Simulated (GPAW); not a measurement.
**Local fields in the dielectric function of MgSe (Fm-3m)**

Aim: the dielectric function of MgSe (Fm-3m), with and without local fields.

Method: PBE and many-body steps on it, plane waves, in GPAW 26.7.0.

The database entry behind the starting cell differs from later determinations by our own check (0.1 to 0.3 % short, probably kX units), so it need not match the best structure at ambient conditions.

### Step 1. The starting structure

The structure is cubic, space group Fm-3m (No. 225). Conventional cell: a = 5.451 Å, b = 5.451 Å, c = 5.451 Å, α = 90.00°, β = 90.00°, γ = 90.00°. Nearest to Mg lie 6 Se at 2.73 Å. Nearest to Se lie 6 Mg at 2.73 Å. Farther neighbours and most contacts between anions are not listed.

Structure file:

```
Mg Se
1.0
     0.00000    2.72550    2.72550
     2.72550    0.00000    2.72550
     2.72550    2.72550    0.00000
Mg Se
1 1
Direct
  0.00000 0.00000 0.00000
  0.50000 0.50000 0.50000
```

The cell and positions come from the Crystallography Open Database and are kept as given unless a step says otherwise.

### Step 2. Empty states on the mesh, 8×8×8 mesh, 53 bands

This step: GPAW 26.7.0; DFT, PBE, plane waves, PAW.

The sums over transitions need many empty states on a uniform mesh; this step solves for them.

run.py reads:

```python
import json
import numpy as np
from gpaw.mpi import world
from gpaw import GPAW

calc = GPAW('gs.gpw').fixed_density(kpts={'size': (8, 8, 8), 'gamma': True},
    nbands=61,
    convergence={'bands': 53},
    txt='nscf.txt')
calc.write('full.gpw', mode='all')
res = {}
kpts = calc.get_ibz_k_points()
res['kpts'] = kpts
res['eigenvalues'] = [calc.get_eigenvalues(kpt=k) for k in range(len(kpts))]
res['n_electrons'] = calc.get_number_of_electrons()

if world.rank == 0:
    with open('result.json', 'w') as f:
        json.dump(res, f, default=lambda x: x.tolist())
```

Command:

```sh
$ mpirun -n 4 gpaw python run.py
```

Numbers of over 12 decimals in the logs are rounded to 6 here.

The program printed:

```text
Diagonalizing LCAO Hamiltonian
Converting LCAO to pw mode
convergence criteria:
- Maximum integral of absolute [eigenst]ate change: 4e-08 eV^2 / valence electron
maximum number of iterations: 100

SCF iterations
|iter     |     time |      energy | eigst |  dens |
|iter:   1|  |             | +3.95 |       |
|iter:   2|  |             | +2.70 |       |
|iter:   3|  |             | +1.44 |       |
[...]
|iter:   9|  |             | -5.77 |       |
|iter:  10|  |             | -6.96 |       |
|iter:  11|  |             | -7.50c|       |
SCF steps: 11
  __  _  _
 | _ |_)|_||  |
 |__||  | ||/\| - 26.7.0

Input parameters:
  mode=PW(ecut=450.000000),
  convergence={'bands': 53},
  gpts=array([20, 20, 20]),
  kpts=MonkhorstPack(size=(8, 8, 8), gamma=True),
  maxiter=100,
  nbands=61,
  occupations=Occupations(name='fermi-dirac', width=0.001, fixmagmom=False),
  parallel={},
  xc=XC(name='PBE')
# Writing to full.gpw (mode='all')
  [... matrices ...]

timing:  # [seconds]
  Total: 0.030  # ━━━━━━━━━━━━━━━━━━━━━━━━━━━━━━━━━━━━━━━━━━━━━━━━━━━━━━━━━━━
```

Run time: 8.7 s. Hardware: 4 MPI ranks of Arm Neoverse V2, shared host; peak memory 0.65 GiB; 34 s of CPU time.

This step gave:

- gap: 1.822 eV
- k of the valence top: 0, 0, 0
- k of the conduction bottom: 0.5, 0.5, 0
- least direct gap: 2.622 eV
- k points computed: 29
- lowest point of the top converged band, above the valence top: 49.91 eV

On this mesh the gap is 1.822 eV.

### Step 3. RPA response

The response function is computed on a frequency grid, with local fields up to the given cutoff.

This step: linear response, RPA, on PBE, plane waves, PAW.

run.py reads:

```python
import json
import numpy as np
from gpaw.mpi import world
from gpaw.response.df import DielectricFunction

df = DielectricFunction('full.gpw',
    ecut=50,
    nbands=53,
    eta=0.2,
    frequencies={'type': 'nonlinear', 'domega0': 0.05, 'omega2': 10.0},
    intraband=False,
    txt='df.txt')
res = {'optical': {}, 'eels': []}
for d in 'x':
    y0, y = df.get_dielectric_function(direction=d, xc='RPA', filename=None)
    res['optical'][d] = [y0.real, y0.imag, y.real, y.imag]
res['w'] = df.get_frequencies()
for q_c in [[0.125, 0, 0], [0.25, 0, 0], [0.5, 0, 0], [0.75, 0, 0], [1.25, 0, 0]]:
    res['eels'].append(df.get_eels_spectrum(q_c=q_c, xc='RPA', filename=None))

if world.rank == 0:
    with open('result.json', 'w') as f:
        json.dump(res, f, default=lambda x: x.tolist())
```

Command:

```sh
$ mpirun -n 4 gpaw python run.py
```

The program printed:

```text
Using integrator: PointIntegrator
NonLinearFrequencyDescriptor(from 0.000 to 131.609 eV, 409 points)
Nonperiodic BCs:  [False False False]
Using integrator: PointIntegrator
NonLinearFrequencyDescriptor(from 0.000 to 131.609 eV, 409 points)
Nonperiodic BCs:  [False False False]

Calculating chi0 body with:
    Ground state adapter containing:
    Number of spins: 1
    Number of kpoints: 512
    Number of irreducible kpoints: 29
    Number of completely occupied states: 8
    Number of partially occupied states: 8
    Occupied states memory: 0.9765625 M / cpu

    Linear response parametrization:
    q_c: [0.0, 0.0, 0.0]
    Number of frequency points: 409
    Planewave cutoff: 50.0
    Number of bands: 53
    Number of planewaves: 27
    Broadening (eta): 0.2
    comm.size: 4
    kncomm.size: 4
    blockcomm.size: 1

    Memory estimate of potentially large arrays:
        chi0_wGG: 4.549576 M / cpu
Integrating chi0 body.

Symmetries of q_c:
    Direct symmetries (Uq -> q): 48
    Indirect symmetries (TUq -> q): 0
In total 48 allowed symmetries.

  [... matrices ...]
29 groups of equivalent kpoints. 94.3359375% reduction.

Integral kind: spectral function

Calculating chi0 optical extensions with:
    Ground state adapter containing:
    Number of spins: 1
    Number of kpoints: 512
    Number of irreducible kpoints: 29
    Number of completely occupied states: 8
    Number of partially occupied states: 8
    Occupied states memory: 0.9765625 M / cpu

    Linear response parametrization:
    Number of frequency points: 409
    Planewave cutoff: 50.0
    Number of bands: 53
    Number of planewaves: 27
    Broadening (eta): 0.2
Integrating chi0 head and wings.

Symmetries of q_c:
    Direct symmetries (Uq -> q): 48
    Indirect symmetries (TUq -> q): 0
In total 48 allowed symmetries.

  [... matrices ...]
29 groups of equivalent kpoints. 94.3359375% reduction.

Integral kind: spectral function wings

Calculating chi0 body with:
    Ground state adapter containing:
    Number of spins: 1
    Number of kpoints: 512
    Number of irreducible kpoints: 29
    Number of completely occupied states: 8
    Number of partially occupied states: 8
    Occupied states memory: 0.9765625 M / cpu

    Linear response parametrization:
    q_c: [0.125, 0.0, 0.0]
    Number of frequency points: 409
    Planewave cutoff: 50.0
    Number of bands: 53
    Number of planewaves: 30
    Broadening (eta): 0.2
    comm.size: 4
    kncomm.size: 4
    blockcomm.size: 1

    Memory estimate of potentially large arrays:
        chi0_wGG: 5.616760 M / cpu
Integrating chi0 body.

Symmetries of q_c:
    Direct symmetries (Uq -> q): 6
    Indirect symmetries (TUq -> q): 0
In total 6 allowed symmetries.

  [... matrices ...]
120 groups of equivalent kpoints. 76.5625% reduction.

Integral kind: spectral function

[... 4 further calls ...]
```

Elapsed: 8.6 s, on 4 MPI ranks; peak memory 0.94 GiB.

This step gave:

* ε at zero frequency: 6.202
* the same without local fields: 7.161

The static value is 6.20.

The ε₂ has structure finer than the step of the table below, so its rows give means over 2 eV, whole bins alone (the curve runs from 0 to 39.8 eV). Peaks (eV: height): xx, no local fields 5.2: 16.2, 6.8: 14.1; xx, local fields 5.4: 13.2, 7.0: 9.25.

RPA, broadening 0.2 eV. Table of ε₂ by photon energy; means over each step:

```csv
photon energy (eV),"xx, no local fields","xx, local fields"
2,0.476,0.427
4,6.34,5.12
6,11.3,8.43
8,5.85,5.42
10,2.35,2.58
12,0.944,1.29
14,0.427,0.575
16,0.350,0.378
18,0.250,0.261
20,0.266,0.281
22,0.164,0.233
24,0.106,0.187
26,0.0892,0.160
28,0.0598,0.141
30,0.0491,0.133
32,0.0364,0.106
34,0.0259,0.0870
36,0.0192,0.0636
38,0.0158,0.0446
```

Optical limit, local fields. Table of loss function, xx by energy loss; read off at these points:

```csv
energy loss (eV),"loss function, xx"
0.0,0
1.0,0.00197
2.0,0.00517
3.0,0.0116
4.0,0.0344
5.0,0.0619
6.0,0.155
7.0,0.108
8.0,0.164
9.0,0.248
10.0,0.317
11.0,0.315
12.0,0.504
13.0,0.601
14.0,1.00
15.0,2.03
16.0,2.78
17.0,3.05
18.0,2.09
19.0,1.15
20.0,1.04
20.6,1.30
21.0,0.948
22.0,0.733
23.0,0.689
24.0,0.555
25.0,0.444
26.0,0.331
27.0,0.449
28.0,0.284
29.0,0.273
30.0,0.290
31.0,0.220
32.0,0.203
33.0,0.170
34.0,0.176
35.0,0.116
36.0,0.128
37.0,0.0915
38.0,0.0750
39.0,0.0596
```

The -Im 1/eps(q) has structure finer than the step of the table below, so its rows give means over 2 eV, whole bins alone (the curve runs from 0 to 39.8 eV). Peaks (eV: height): q = 0.250 1/A 15.8: 2.73, 17.2: 2.77; q = 0.499 1/A 15.4: 2.24; q = 0.998 1/A 14.6: 0.869, 22.8: 1.58; q = 1.497 1/A 23.6: 1.03; q = 2.496 1/A 10.4: 0.128, 23.4: 0.251, 34.6: 0.369.

RPA, local fields; q along the first reciprocal vector. Table of -Im 1/eps(q) by energy loss; means over each step:

```csv
energy loss (eV),q = 0.250 1/A,q = 0.499 1/A,q = 0.998 1/A,q = 1.497 1/A,q = 2.496 1/A
2,0.00381,0.00307,0.00204,0.00155,0.00129
4,0.0264,0.0166,0.00791,0.00772,0.0127
6,0.0990,0.0711,0.0299,0.0390,0.0495
8,0.177,0.136,0.101,0.120,0.0864
10,0.267,0.268,0.197,0.180,0.112
12,0.461,0.420,0.344,0.239,0.109
14,0.979,0.879,0.656,0.275,0.0892
16,2.40,1.92,0.731,0.347,0.111
18,2.06,1.69,0.930,0.383,0.127
20,1.26,1.49,1.05,0.518,0.171
22,0.888,1.09,1.50,0.749,0.209
24,0.622,0.773,1.25,0.971,0.225
26,0.423,0.505,0.804,0.893,0.215
28,0.315,0.321,0.446,0.741,0.254
30,0.233,0.225,0.322,0.614,0.288
32,0.164,0.163,0.220,0.488,0.295
34,0.123,0.124,0.185,0.372,0.327
36,0.0819,0.0897,0.126,0.285,0.327
38,0.0519,0.0541,0.0757,0.153,0.317
```

### Step 4. ALDA response

This step: linear response, ALDA, on PBE, plane waves, PAW.

Changes to run.py since step 3:

```diff
@@ -14,7 +14,7 @@
 for d in 'x':
-    y0, y = df.get_dielectric_function(direction=d, xc='RPA', filename=None)
+    y0, y = df.get_dielectric_function(direction=d, xc='ALDA', filename=None)
     res['optical'][d] = [y0.real, y0.imag, y.real, y.imag]
 res['w'] = df.get_frequencies()
-for q_c in [[0.125, 0, 0], [0.25, 0, 0], [0.5, 0, 0], [0.75, 0, 0], [1.25, 0, 0]]:
-    res['eels'].append(df.get_eels_spectrum(q_c=q_c, xc='RPA', filename=None))
+for q_c in [[0.5, 0, 0]]:
+    res['eels'].append(df.get_eels_spectrum(q_c=q_c, xc='ALDA', filename=None))
```

Command:

```sh
$ mpirun -n 4 gpaw python run.py
```

The program printed:

```text
Using integrator: PointIntegrator
NonLinearFrequencyDescriptor(from 0.000 to 131.609 eV, 409 points)
Nonperiodic BCs:  [False False False]
Using integrator: PointIntegrator
NonLinearFrequencyDescriptor(from 0.000 to 131.609 eV, 409 points)
Nonperiodic BCs:  [False False False]

Calculating chi0 body with:
    Ground state adapter containing:
    Number of spins: 1
    Number of kpoints: 512
    Number of irreducible kpoints: 29
    Number of completely occupied states: 8
    Number of partially occupied states: 8
    Occupied states memory: 0.9765625 M / cpu

    Linear response parametrization:
    q_c: [0.0, 0.0, 0.0]
    Number of frequency points: 409
    Planewave cutoff: 50.0
    Number of bands: 53
    Number of planewaves: 27
    Broadening (eta): 0.2
    comm.size: 4
    kncomm.size: 4
    blockcomm.size: 1

    Memory estimate of potentially large arrays:
        chi0_wGG: 4.549576 M / cpu
Integrating chi0 body.

Symmetries of q_c:
    Direct symmetries (Uq -> q): 48
    Indirect symmetries (TUq -> q): 0
In total 48 allowed symmetries.

  [... matrices ...]
29 groups of equivalent kpoints. 94.3359375% reduction.

Integral kind: spectral function

Calculating chi0 optical extensions with:
    Ground state adapter containing:
    Number of spins: 1
    Number of kpoints: 512
    Number of irreducible kpoints: 29
    Number of completely occupied states: 8
    Number of partially occupied states: 8
    Occupied states memory: 0.9765625 M / cpu

    Linear response parametrization:
    Number of frequency points: 409
    Planewave cutoff: 50.0
    Number of bands: 53
    Number of planewaves: 27
    Broadening (eta): 0.2
Integrating chi0 head and wings.

Symmetries of q_c:
    Direct symmetries (Uq -> q): 48
    Indirect symmetries (TUq -> q): 0
[...]
(0,0)   1.00000000  0.99989330  yes
      (1,-1)  0.00000000  0.00000000  yes
      (1,0)   0.00000000  0.00000000  yes
[...]
In total: 1.000000 of the surface norm square is covered on average
      In total: 1.000000 of the surface norm square could be covered on average

    RSHE of atom 1
      (l,m)   max weight  avg weight  included
[...]
In total: 1.000000 of the surface norm square is covered on average
      In total: 1.000000 of the surface norm square could be covered on average

  [... matrices ...]

Calculating chi0 body with:
    Ground state adapter containing:
    Number of spins: 1
    Number of kpoints: 512
    Number of irreducible kpoints: 29
    Number of completely occupied states: 8
    Number of partially occupied states: 8
    Occupied states memory: 0.9765625 M / cpu

    Linear response parametrization:
    q_c: [0.5, 0.0, 0.0]
    Number of frequency points: 409
    Planewave cutoff: 50.0
    Number of bands: 53
    Number of planewaves: 34
    Broadening (eta): 0.2
    comm.size: 4
    kncomm.size: 4
    blockcomm.size: 1

    Memory estimate of potentially large arrays:
        chi0_wGG: 7.214417 M / cpu
Integrating chi0 body.

Symmetries of q_c:
    Direct symmetries (Uq -> q): 12
    Indirect symmetries (TUq -> q): 0
In total 12 allowed symmetries.

  [... matrices ...]
65 groups of equivalent kpoints. 87.3046875% reduction.

Integral kind: spectral function

Calculating ALDA kernel
Calculating f(G)
    Calculating PAW corrections

    RSHE of atom 0
      (l,m)   max weight  avg weight  included
[...]
[... further lines of this kind ...]
      In total: 1.000000 of the surface norm square is covered on average
      In total: 1.000000 of the surface norm square could be covered on average

    RSHE of atom 1
      (l,m)   max weight  avg weight  included
[...]
(4,-2)  0.00000000  0.00000000  yes
      (4,-1)  0.00000000  0.00000000  yes
      In total: 1.000000 of the surface norm square is covered on average
      In total: 1.000000 of the surface norm square could be covered on average
```

The job ended after 4.6 s (4 MPI ranks; peak memory 0.95 GiB).

This step gave:

```
ε at zero frequency           : 6.492
the same without local fields : 7.161
```

The static value is 6.49.

### Step 5. RPA response, local-field cutoff (8×8×8 mesh, 53 bands, screening to 100 eV, broadening 0.2 eV)

This step: linear response, RPA, on PBE, plane waves, PAW.

Changes to run.py since step 4:

```diff
@@ -6,3 +6,3 @@
 df = DielectricFunction('full.gpw',
-    ecut=50,
+    ecut=100,
     nbands=53,
@@ -14,3 +14,3 @@
 for d in 'x':
-    y0, y = df.get_dielectric_function(direction=d, xc='ALDA', filename=None)
+    y0, y = df.get_dielectric_function(direction=d, xc='RPA', filename=None)
     res['optical'][d] = [y0.real, y0.imag, y.real, y.imag]
@@ -18,3 +18,3 @@
 for q_c in [[0.5, 0, 0]]:
-    res['eels'].append(df.get_eels_spectrum(q_c=q_c, xc='ALDA', filename=None))
+    res['eels'].append(df.get_eels_spectrum(q_c=q_c, xc='RPA', filename=None))
```

Command:

```sh
$ mpirun -n 4 gpaw python run.py
```

The program printed:

```text
Using integrator: PointIntegrator
NonLinearFrequencyDescriptor(from 0.000 to 131.609 eV, 409 points)
Nonperiodic BCs:  [False False False]
Using integrator: PointIntegrator
NonLinearFrequencyDescriptor(from 0.000 to 131.609 eV, 409 points)
Nonperiodic BCs:  [False False False]

Calculating chi0 body with:
    Ground state adapter containing:
    Number of spins: 1
    Number of kpoints: 512
    Number of irreducible kpoints: 29
    Number of completely occupied states: 8
    Number of partially occupied states: 8
    Occupied states memory: 0.9765625 M / cpu

    Linear response parametrization:
    q_c: [0.0, 0.0, 0.0]
    Number of frequency points: 409
    Planewave cutoff: 100.0
    Number of bands: 53
    Number of planewaves: 89
    Broadening (eta): 0.2
    comm.size: 4
    kncomm.size: 4
    blockcomm.size: 1

    Memory estimate of potentially large arrays:
        chi0_wGG: 49.433731 M / cpu
Integrating chi0 body.

Symmetries of q_c:
    Direct symmetries (Uq -> q): 48
    Indirect symmetries (TUq -> q): 0
In total 48 allowed symmetries.

  [... matrices ...]
29 groups of equivalent kpoints. 94.3359375% reduction.

Integral kind: spectral function

Calculating chi0 optical extensions with:
    Ground state adapter containing:
    Number of spins: 1
    Number of kpoints: 512
    Number of irreducible kpoints: 29
    Number of completely occupied states: 8
    Number of partially occupied states: 8
    Occupied states memory: 0.9765625 M / cpu

    Linear response parametrization:
    Number of frequency points: 409
    Planewave cutoff: 100.0
    Number of bands: 53
    Number of planewaves: 89
    Broadening (eta): 0.2
Integrating chi0 head and wings.

Symmetries of q_c:
    Direct symmetries (Uq -> q): 48
    Indirect symmetries (TUq -> q): 0
In total 48 allowed symmetries.

  [... matrices ...]
29 groups of equivalent kpoints. 94.3359375% reduction.

Integral kind: spectral function wings

Calculating chi0 body with:
    Ground state adapter containing:
    Number of spins: 1
    Number of kpoints: 512
    Number of irreducible kpoints: 29
    Number of completely occupied states: 8
    Number of partially occupied states: 8
    Occupied states memory: 0.9765625 M / cpu

    Linear response parametrization:
    q_c: [0.5, 0.0, 0.0]
    Number of frequency points: 409
    Planewave cutoff: 100.0
    Number of bands: 53
    Number of planewaves: 90
    Broadening (eta): 0.2
    comm.size: 4
    kncomm.size: 4
    blockcomm.size: 1

    Memory estimate of potentially large arrays:
        chi0_wGG: 50.550842 M / cpu
Integrating chi0 body.

Symmetries of q_c:
    Direct symmetries (Uq -> q): 12
    Indirect symmetries (TUq -> q): 0
In total 12 allowed symmetries.

  [... matrices ...]
65 groups of equivalent kpoints. 87.3046875% reduction.

Integral kind: spectral function
```

Elapsed: 5.7 s, on 4 MPI ranks; peak memory 1.1 GiB; 22 s of CPU time.

This step gave:

- ε at zero frequency: 6.122
- the same without local fields: 7.161

The static value is 6.12.

The ε₂ has structure finer than the step of the table below, so its rows give means over 1 eV, whole bins alone (the curve runs from 0 to 39.8 eV). Peaks (eV: height): xx, no local fields 5.2: 16.2, 6.8: 14.1; xx, local fields 5.4: 13.3, 7.0: 9.33.

RPA, broadening 0.2 eV. The ε₂ by photon energy; means over each step:

```csv
photon energy (eV),"xx, no local fields","xx, local fields"
1,0.101,0.0813
2,0.390,0.334
3,1.32,1.10
4,6.17,4.83
5,13.0,10.1
6,9.15,7.08
7,10.7,7.74
8,5.35,5.30
9,3.17,3.19
10,2.36,2.56
11,1.44,1.99
12,0.949,1.26
13,0.645,0.960
14,0.395,0.537
15,0.358,0.413
16,0.359,0.382
17,0.291,0.341
18,0.250,0.261
19,0.267,0.239
20,0.286,0.314
21,0.194,0.261
22,0.163,0.232
23,0.128,0.219
24,0.106,0.184
25,0.0889,0.161
26,0.0901,0.147
27,0.0764,0.181
28,0.0557,0.128
29,0.0642,0.133
30,0.0488,0.136
31,0.0367,0.110
32,0.0378,0.108
33,0.0330,0.0959
34,0.0259,0.0903
35,0.0199,0.0681
36,0.0196,0.0678
37,0.0171,0.0533
38,0.0157,0.0453
39,0.0139,0.0376
```

### Step 6. RPA response, fewer bands (8×8×8 mesh, 10 bands, screening to 50 eV, broadening 0.2 eV)

Changes to run.py since step 5:

```diff
@@ -6,4 +6,4 @@
 df = DielectricFunction('full.gpw',
-    ecut=100,
-    nbands=53,
+    ecut=50,
+    nbands=10,
     eta=0.2,
@@ -17,3 +17,3 @@
 res['w'] = df.get_frequencies()
-for q_c in [[0.5, 0, 0]]:
+for q_c in []:
     res['eels'].append(df.get_eels_spectrum(q_c=q_c, xc='RPA', filename=None))
```

Command:

```sh
$ mpirun -n 4 gpaw python run.py
```

The program printed:

```text
Using integrator: PointIntegrator
NonLinearFrequencyDescriptor(from 0.000 to 82.956 eV, 375 points)
Nonperiodic BCs:  [False False False]
Using integrator: PointIntegrator
NonLinearFrequencyDescriptor(from 0.000 to 82.956 eV, 375 points)
Nonperiodic BCs:  [False False False]

Calculating chi0 body with:
    Ground state adapter containing:
    Number of spins: 1
    Number of kpoints: 512
    Number of irreducible kpoints: 29
    Number of completely occupied states: 8
    Number of partially occupied states: 8
    Occupied states memory: 0.9765625 M / cpu

[...]
Ground state adapter containing:
    Number of spins: 1
    Number of kpoints: 512
    Number of irreducible kpoints: 29
    Number of completely occupied states: 8
    Number of partially occupied states: 8
    Occupied states memory: 0.9765625 M / cpu

    Linear response parametrization:
    Number of frequency points: 375
    Planewave cutoff: 50.0
    Number of bands: 10
    Number of planewaves: 27
    Broadening (eta): 0.2
Integrating chi0 head and wings.

Symmetries of q_c:
    Direct symmetries (Uq -> q): 48
    Indirect symmetries (TUq -> q): 0
In total 48 allowed symmetries.

  [... matrices ...]
29 groups of equivalent kpoints. 94.3359375% reduction.

Integral kind: spectral function wings
```

Run time: 2.8 s. Hardware: 4 MPI ranks; peak memory 0.6 GiB.

This step gave:

* ε at zero frequency: 5.647
* the same without local fields: 6.170

(Continued in part 2 of 2.)

[Paths, hosts, dates, memory and timing lines, banners, echoed tables and standing remarks are left out of the program output.]

[Logs are printed without paths, hosts, clocks, repeated set-up lines and the standing remarks that a program may print on its own settings, such as how far it seeks lower states.]

[Runs of the session that timed out or met a known fault of the program may be left out.]

[Hosts, paths, dates, database ids (printed as entryN), source tags and the programs' standing remarks are cut or masked in the printed files.]
